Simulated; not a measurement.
# One crystal, many levels of theory: Ta3N5 (Cmcm), part 2 of 2

Wanted: a ladder of band gaps for Ta3N5 (Cmcm), from density functionals to G0W0.

Density functionals, hybrids and G0W0, plane waves, PAW. Known limits of the many-body steps: finite bands, screening cutoff and k mesh; no spin-orbit coupling in G0W0.

So far. Step 4 (r2SCAN+SOC on the 6×6×2 mesh): Over mesh and listed points the gap is 1.558 eV, from k = (0.143, 0.143, 0.000) to k = (-0.500, 0.500, 0.000). The least direct gap found is 1.799 eV, at k = (0.167, -0.167, 0.000). On the 6×6×2 mesh alone the same run gives 1.590 eV, so that mesh misses an edge of r2SCAN+SOC: 1.590 − 1.558 = +0.032 eV.

In doubt: masses and optical values from hybrid runs of this build are listed as unsure (step 8), which bears on the screening that GW takes from such a start.

### Step 6. PBE0 on the 4×4×2 mesh

PBE0 mixes in a quarter of exact exchange at all distances.

This step: DFT, PBE0, plane waves, PAW.

File input.yaml:

```yaml
crystal:
  lattice:
    - [1.9431, -5.1059, 0.0]
    - [1.9431, 5.1059, 0.0]
    - [0.0, 0.0, 10.2624]
  atoms:
    - { symbol: Ta, position: [0.8029, 0.1971, 0.25] }
    - { symbol: Ta, position: [0.1971, 0.8029, 0.75] }
    - { symbol: Ta, position: [0.86545, 0.13455, 0.55906] }
    - { symbol: Ta, position: [0.13455, 0.86545, 0.05906] }
    - { symbol: Ta, position: [0.13455, 0.86545, 0.44094] }
    - { symbol: Ta, position: [0.86545, 0.13455, 0.94094] }
    - { symbol: "N", position: [0.23678, 0.76322, 0.25] }
    - { symbol: "N", position: [0.76322, 0.23678, 0.75] }
    - { symbol: "N", position: [0.95299, 0.04701, 0.11949] }
    - { symbol: "N", position: [0.04701, 0.95299, 0.61949] }
    - { symbol: "N", position: [0.04701, 0.95299, 0.88051] }
    - { symbol: "N", position: [0.95299, 0.04701, 0.38051] }
    - { symbol: "N", position: [0.69138, 0.30862, 0.07378] }
    - { symbol: "N", position: [0.30862, 0.69138, 0.57378] }
    - { symbol: "N", position: [0.30862, 0.69138, 0.92622] }
    - { symbol: "N", position: [0.69138, 0.30862, 0.42622] }
kpoints:
  mp_grid: { grid: [4, 4, 2] }
  band_path:
    path:
      - [0.0, 0.0, 0.0]
      - [-0.5, 0.5, 0.0]
      - [-0.28620643, 0.71379357, 0.0]
      - [0.28620643, 0.28620643, 0.0]
      - [0.0, 0.0, 0.5]
      - [0.28620643, 0.28620643, 0.5]
      - [-0.28620643, 0.71379357, 0.5]
      - [-0.5, 0.5, 0.5]
      - [0.143103215, 0.143103215, 0.0]
      - [-0.25, 0.25, 0.0]
    npoints: 1
hamiltonian:
  xc: pbe0
scf:
  occupations: { method: fixed }
  n_extra_bands: 9
output:
  eigenvalues: true
  write_density: true
  write_potential: true
  elf: true
  volumetric_format: npy
```

The run is started by

```console
> dft run input.yaml --threads 3 --pin off --max-ram 92160MiB --backend cuda --events-out ev --progress --plain --runs-dir out --devices 1 --max-vram 13GiB
```

Numbers of over 12 decimals in the logs are rounded to 6 here.

Log:

```text
[...]
GPUs: using 1 of 1 available (devices: 1).
[...]
GPU FFT provider: cuFFT
GPU libraries: cuBLAS 13.8.2, cuFFT 12.4.0, cuSOLVER 12.3.4
Crystal: 16 atoms, lattice volume = 203.632 Å³
Basis set: ecut = 420 eV, 3985 PW (Γ)
Bands: 73, of which v1, the nominal top of the filled ones, is band 64 counted from 1 (63 counted from 0)
Symmetry: 8 space group operations
[...]
k-points: 14 of 32
[...]
Fermi energy:    11.007778 eV
[...]
--- Band table (eV; the first three rows and the last of 14) ---
  k-point 0: bands = [... 60 lower, 10.0772, 10.3895, 10.6006, 11.0078, 14.1818, 14.4876, 14.9097, 15.3321, ... 5 higher]
  k-point 1: bands = [... 60 lower, 10.1672, 10.1672, 10.3408, 10.3408, 14.3534, 14.3534, 15.3210, 15.3210, ... 5 higher]
  k-point 2: bands = [... 60 lower, 9.9808, 10.2082, 10.3038, 10.8693, 14.7096, 15.3587, 15.5041, 15.7439, ... 5 higher]
  k-point 13: bands = [... 60 lower, 9.6385, 9.6385, 10.3149, 10.3149, 14.2986, 14.2986, 15.5007, 15.5007, ... 5 higher]
[key lines of the parts left out:]
Free energy (F): -63439.387199 eV
```

Run time: 56 s. Hardware: 1 × NVIDIA H100 80GB HBM3 (shared by 6 runs) with 3 threads of AMD EPYC 7R13 (Zen 3), shared host; peak memory 1.7 GiB; 2 min of CPU time.

Numbers from this step:

```yaml
gap: 2.906 eV
valence_top_at: k = (0.143, 0.143, 0.000)
conduction_bottom_at: Y
least_direct_gap: 3.144 eV
exact_exchange_fraction: 0.25
```

Over mesh and listed points the gap is 2.906 eV, from k = (0.143, 0.143, 0.000) to k = (-0.500, 0.500, 0.000). The least direct gap found is 3.144 eV, at k = (-0.250, 0.250, 0.000). On the 4×4×2 mesh alone the same run gives 2.922 eV, so that mesh misses an edge of PBE0: 2.922 − 2.906 = +0.016 eV. PBE0 against HSE06: 2.906 − 2.209 = +0.697 eV, with the same mesh, files and cutoff, and both edges at the same k points.

### Step 7. G0W0@r2SCAN, 4×4×2 mesh, 1024 empty bands, screening to 170 eV

G0W0 replaces the xc potential by a self-energy built once from the orbitals of the start. Levels are corrected in the window of bands that the input names, at points of the mesh.

This step: G0W0 on r2SCAN, plane waves, PAW.

input.yaml, as its differences from that of step 6:

```diff
@@ -24,25 +24,11 @@
   mp_grid: { grid: [4, 4, 2] }
-  band_path:
-    path:
-      - [0.0, 0.0, 0.0]
-      - [-0.5, 0.5, 0.0]
-      - [-0.28620643, 0.71379357, 0.0]
-      - [0.28620643, 0.28620643, 0.0]
-      - [0.0, 0.0, 0.5]
-      - [0.28620643, 0.28620643, 0.5]
-      - [-0.28620643, 0.71379357, 0.5]
-      - [-0.5, 0.5, 0.5]
-      - [0.143103215, 0.143103215, 0.0]
-      - [-0.25, 0.25, 0.0]
-    npoints: 1
 hamiltonian:
-  xc: pbe0
+  xc: r2scan
 scf:
   occupations: { method: fixed }
-  n_extra_bands: 9
-output:
-  eigenvalues: true
-  write_density: true
-  write_potential: true
-  elf: true
-  volumetric_format: npy
+gw:
+  n_empty_bands: 1024
+  ecut_chi: 170.0
+  qp_bands: [v4, c4]
+  qp_kpoints: band_edges
+  screening: { model: contour_deformation }
```

Log:

```text
GPUs: using 1 of 1 available (devices: 1).
[...]
GPU FFT provider: cuFFT
GPU libraries: cuBLAS 13.8.2, cuFFT 12.4.0, cuSOLVER 12.3.4
Crystal: 16 atoms, lattice volume = 203.632 Å³
Basis set: ecut = 500 eV, 5109 PW (Γ), exchange–correlation on 160×160×300 points (64 copies of the dense FFT grid, shifted against one another)
Bands: 80, of which v1, the nominal top of the filled ones, is band 64 counted from 1 (63 counted from 0)
[...]
0    68     14.5584   -13.2366    -5.2637   -18.8393  0.7727    14.8993    14.8973  root
[...]
13    65     13.6557   -13.4783    -4.6617   -18.4430  0.7819    13.9599    13.9587  root
    13    66     13.6557   -13.4783    -4.6617   -18.4430  0.7819    13.9599    13.9587  root
    13    67     14.7747   -13.2426    -4.6415   -18.2378  0.7774    15.1302    15.1284  root
    13    68     14.7747   -13.2426    -4.6415   -18.2378  0.7774    15.1302    15.1284  root
[key lines of the parts left out:]
SCF converged after 8 iterations
Free energy (F): -63534.352776 eV
Fermi energy:    11.714369 eV
```

It took 4.3 min on 1 × NVIDIA H100 80GB HBM3 (shared by 6 runs) with 3 threads; peak memory 5.1 GiB.

Numbers from this step:

```yaml
bands_summed: 1088
rpa_eps_infinity_on_this_mesh_eigenvalues: 8.950, 9.032, 10.41
plane_waves_in_the_screening_matrix: 1023
g0w0_gap_over_the_corrected_points: 1.949 eV
k_of_the_valence_top: 0, 0, 0
k_of_the_conduction_bottom: -0.5, -0.5, 0
starting_gap_on_the_mesh: 1.593 eV
z_at_the_valence_top: 0.7606
z_at_the_conduction_bottom: 0.7874
least_direct_g0w0_gap_over_the_corrected_points: 2.174 eV
```

Over 13 of 14 irreducible mesh points the G0W0 gap is 1.949 eV, from k = Γ to k = (-0.500, -0.500, 0.000). The r2SCAN gap of this run on the mesh is 1.593 eV. The two states that bound the G0W0 gap lie that far apart at the start, so the correction of the gap is 1.949 − 1.593 = +0.356 eV.

### Step 8. G0W0@HSE06, 4×4×2 mesh, 1024 empty bands, screening to 170 eV

This step: G0W0 on HSE06, plane waves, PAW.

input.yaml, as its differences from that of step 7:

```diff
@@ -25,3 +25,3 @@
 hamiltonian:
-  xc: r2scan
+  xc: hse06
 scf:
```

Log:

```text
GPUs: using 1 of 1 available (devices: 1).
[...]
GPU FFT provider: cuFFT
GPU libraries: cuBLAS 13.8.2, cuFFT 12.4.0, cuSOLVER 12.3.4
Crystal: 16 atoms, lattice volume = 203.632 Å³
Basis set: ecut = 420 eV, 3985 PW (Γ)
Bands: 80, of which v1, the nominal top of the filled ones, is band 64 counted from 1 (63 counted from 0)
Symmetry: 8 space group operations
[...]
k-points: 14 of 32
[...]
0    67     14.5465   -13.0628    -4.6385   -17.7803  0.8018    14.6257    14.6256  root
     0    68     14.9564   -12.7718    -5.0934   -17.9034  0.7945    14.9946    14.9945  root
[...]
13    65     13.9404   -12.9894    -4.5581   -17.6242  0.8028    14.0172    14.0171  root
    13    66     13.9404   -12.9894    -4.5581   -17.6242  0.8028    14.0172    14.0171  root
    13    67     15.1275   -12.8000    -4.5094   -17.3926  0.7987    15.2109    15.2108  root
    13    68     15.1275   -12.8000    -4.5094   -17.3926  0.7987    15.2109    15.2108  root
[key lines of the parts left out:]
Free energy (F): -63453.117462 eV
Fermi energy:    11.349469 eV
```

Elapsed: 6.8 min, on 1 × NVIDIA H100 80GB HBM3 (shared by 6 runs) with 3 threads; peak memory 5 GiB.

This step gave:

* bands summed: 1088
* RPA ε∞ on this mesh (eigenvalues): 7.373, 7.504, 8.041
* plane waves in the screening matrix: 1023
* G0W0 gap over the corrected points: 2.171 eV
* k of the valence top: 0, 0, 0
* k of the conduction bottom: -0.5, -0.5, 0
* starting gap on the mesh: 2.229 eV
* Z at the valence top: 0.7810
* Z at the conduction bottom: 0.8075
* least direct G0W0 gap over the corrected points: 2.401 eV

Over 13 of 14 irreducible mesh points the G0W0 gap is 2.171 eV, from k = Γ to k = (-0.500, -0.500, 0.000). The HSE06 gap of this run on the mesh is 2.229 eV. The two states that bound the G0W0 gap lie that far apart at the start, so the correction of the gap is 2.171 − 2.229 = −0.058 eV. G0W0@HSE06 against G0W0@r2SCAN with 1088 bands: 2.171 − 1.949 = +0.222 eV. The runs also differ in plane-wave cutoff (500 eV and 420 eV), so how much of this comes from the start alone is not known.

### Step 9. The ladder

Each gap is the least one over the points named; times are wall times on shared hosts, not benchmarks. A G0W0 time includes the run's own self-consistent start. Runs with listed points see these and the mesh alone, so an edge that moves elsewhere is missed. Rows marked * are further runs, not shown as steps, whose inputs differ from the G0W0 step on the same start in the columns given; solver thresholds can differ too. Symmetry makes (-0.500, 0.500, 0.000) and (-0.500, -0.500, 0.000) one point.

```tsv
level	mesh	files, cutoff	bands summed, screening	points	gap (eV)	valence top	conduction bottom	least direct gap (eV)	time
LDA	6×6×2	soft_2 PAW, 420 eV	-	mesh and listed points	1.087	(0.143, 0.143, 0.000)	(-0.500, 0.500, 0.000)	1.364	4.2 s
r2SCAN	6×6×2	soft_2 PAW, 500 eV	-	mesh and path	1.545	(0.143, 0.143, 0.000)	(-0.500, 0.500, 0.000)	1.805	13 s
r2SCAN+SOC	6×6×2	soft_2 PAW, 500 eV	-	mesh and listed points	1.558	(0.143, 0.143, 0.000)	(-0.500, 0.500, 0.000)	1.799	24 s
HSE06	4×4×2	soft_2 PAW, 420 eV	-	mesh and listed points	2.209	(0.143, 0.143, 0.000)	(-0.500, 0.500, 0.000)	2.448	92 s
PBE0	4×4×2	soft_2 PAW, 420 eV	-	mesh and listed points	2.906	(0.143, 0.143, 0.000)	(-0.500, 0.500, 0.000)	3.144	56 s
G0W0@r2SCAN*	4×4×2	soft_2 PAW, 500 eV	232, 51 eV	13 of 14 irreducible mesh points	1.729	Γ	(-0.500, -0.500, 0.000)	1.977	39 s
G0W0@r2SCAN*	4×4×2	soft_2 PAW, 500 eV	540, 102 eV	13 of 14 irreducible mesh points	1.814	Γ	(-0.500, -0.500, 0.000)	2.051	79 s
G0W0@r2SCAN	4×4×2	soft_2 PAW, 500 eV	1088, 170 eV	13 of 14 irreducible mesh points	1.949	Γ	(-0.500, -0.500, 0.000)	2.174	4.3 min
G0W0@HSE06	4×4×2	soft_2 PAW, 420 eV	1088, 170 eV	13 of 14 irreducible mesh points	2.171	Γ	(-0.500, -0.500, 0.000)	2.401	6.8 min
```

### Step 10. Summary of results

```json
{
 "LDA, over mesh and listed points": "1.087 eV",
 "r2SCAN, over mesh and path": "1.545 eV",
 "r2SCAN+SOC, over mesh and listed points": "1.558 eV",
 "HSE06, over mesh and listed points": "2.209 eV",
 "PBE0, over mesh and listed points": "2.906 eV",
 "G0W0@r2SCAN (1088 bands, 4×4×2), over 13 of 14 irreducible mesh points": "1.949 eV",
 "G0W0@HSE06, over 13 of 14 irreducible mesh points": "2.171 eV",
 "known limits": "finite bands, screening cutoff and k mesh; no spin-orbit coupling in G0W0"
}
```

**Reading.** The rows run from 1.087 eV (LDA) to 2.906 eV (PBE0). They differ in mesh, plane-wave cutoff, bands and screening cutoff of G0W0 and the points over which the gap was sought as well as in level, so only pairs that share these are like for like. r2SCAN+SOC against r2SCAN: 1.558 − 1.545 = +0.013 eV, with the same mesh, set of files (read in its fully relativistic form for the spin-orbit run) and cutoff, and both edges at the same k points. The spin-orbit run sees mesh and listed points alone, so its gap is an upper bound: the coupling can move an edge off these points, and the change over the zone, its sign included where it is small, is not known. PBE0 against HSE06: 2.906 − 2.209 = +0.697 eV, with the same mesh, files and cutoff, and both edges at the same k points. G0W0@r2SCAN (1088 bands, 4×4×2) moves the gap of its own start on the mesh by 1.949 − 1.593 = +0.356 eV, between the same two levels. Over mesh and path, r2SCAN puts the valence top at k = (0.143, 0.143, 0.000), where no G0W0 correction was computed. The G0W0 gap over the whole zone is therefore not known from this run; at its settings it can only be equal to or under the 1.949 eV found, and no correction is carried over from another point. For the start itself the gap is 1.545 eV over mesh and path and 1.593 eV on the mesh of the G0W0 run, in runs that differ in mesh (6×6×2 and 4×4×2). G0W0@HSE06 moves the gap of its own start on the mesh by 2.171 − 2.229 = −0.058 eV, between the same two levels. Over mesh and listed points, HSE06 puts the valence top at k = (0.143, 0.143, 0.000), where no G0W0 correction was computed. The G0W0 gap over the whole zone is therefore not known from this run; at its settings it can only be equal to or under the 2.171 eV found, and no correction is carried over from another point. For the start itself the gap is 2.209 eV over mesh and listed points and 2.229 eV on the mesh of the G0W0 run. What spin-orbit coupling does to the G0W0 levels was not computed, so no sum with the G0W0 gap is formed. For G0W0@r2SCAN: from 232 bands and 51 eV to 1088 bands and 170 eV the gap moves by 1.949 − 1.729 = +0.220 eV (rung by rung 1.729, 1.814, 1.949 eV); bands and screening cutoff rise together, so their parts are not told apart. A line in one over the bands through the two highest rungs gives 1.949 + (1.949 − 1.814) × 540 / (1088 − 540) = 2.082 eV, and through the pair below 1.814 + (1.814 − 1.729) × 232 / (540 − 232) = 1.878 eV. The two differ by 0.204 eV, not under the 0.030 eV asked, so the law does not hold well over these rungs and the limit is not known. The other G0W0 rows are shown at one basis each (1088 bands), so their distance from the limit is not known here. The G0W0 runs are scalar-relativistic. No pair of G0W0 runs that differ in the mesh alone is shown (4×4×2 is a supercell whose nearest images lie 16 Å apart), so the error from the mesh is not known here. G0W0@r2SCAN runs of this series with other atomic data on the same mesh, not shown as steps, give 2.002 eV (hard PAW, 870 eV, 1625 bands, screening to 221 eV); where bands and cutoffs differ too, the part of the files is not isolated. Failed or unusable runs of this series, left out of the table: G0W0@PBE0 (4×4×2 mesh, soft_2 PAW files, 420 eV, 1024 empty bands) reached its time limit after 4.8 min.

[Paths, hosts, dates, memory and timing lines, banners, echoed tables and standing remarks are left out of the program output.]

[Logs are printed without paths, hosts, clocks, repeated set-up lines and the standing remarks that a program may print on its own settings, such as how far it seeks lower states.]

[Runs of the session that timed out or met a known fault of the program may be left out.]

[Cells called generated may have been cut or substituted from an entry of the Crystallography Open Database or the Materials Project.]

[Hosts, paths, dates, database ids (printed as entryN), source tags and the programs' standing remarks are cut or masked in the printed files.]

[Where an RPA ε∞ is given, it is that of the G0W0 mesh and is not shown converged in it. Names of k-points follow the symmetry that the program found, which can be lower than the space group named. Band edges on a path are those of the sampled points; other points can move an edge, and change direct to indirect where valleys lie close.]

[Hybrid gaps are those of their k-mesh and are not shown converged in it.]
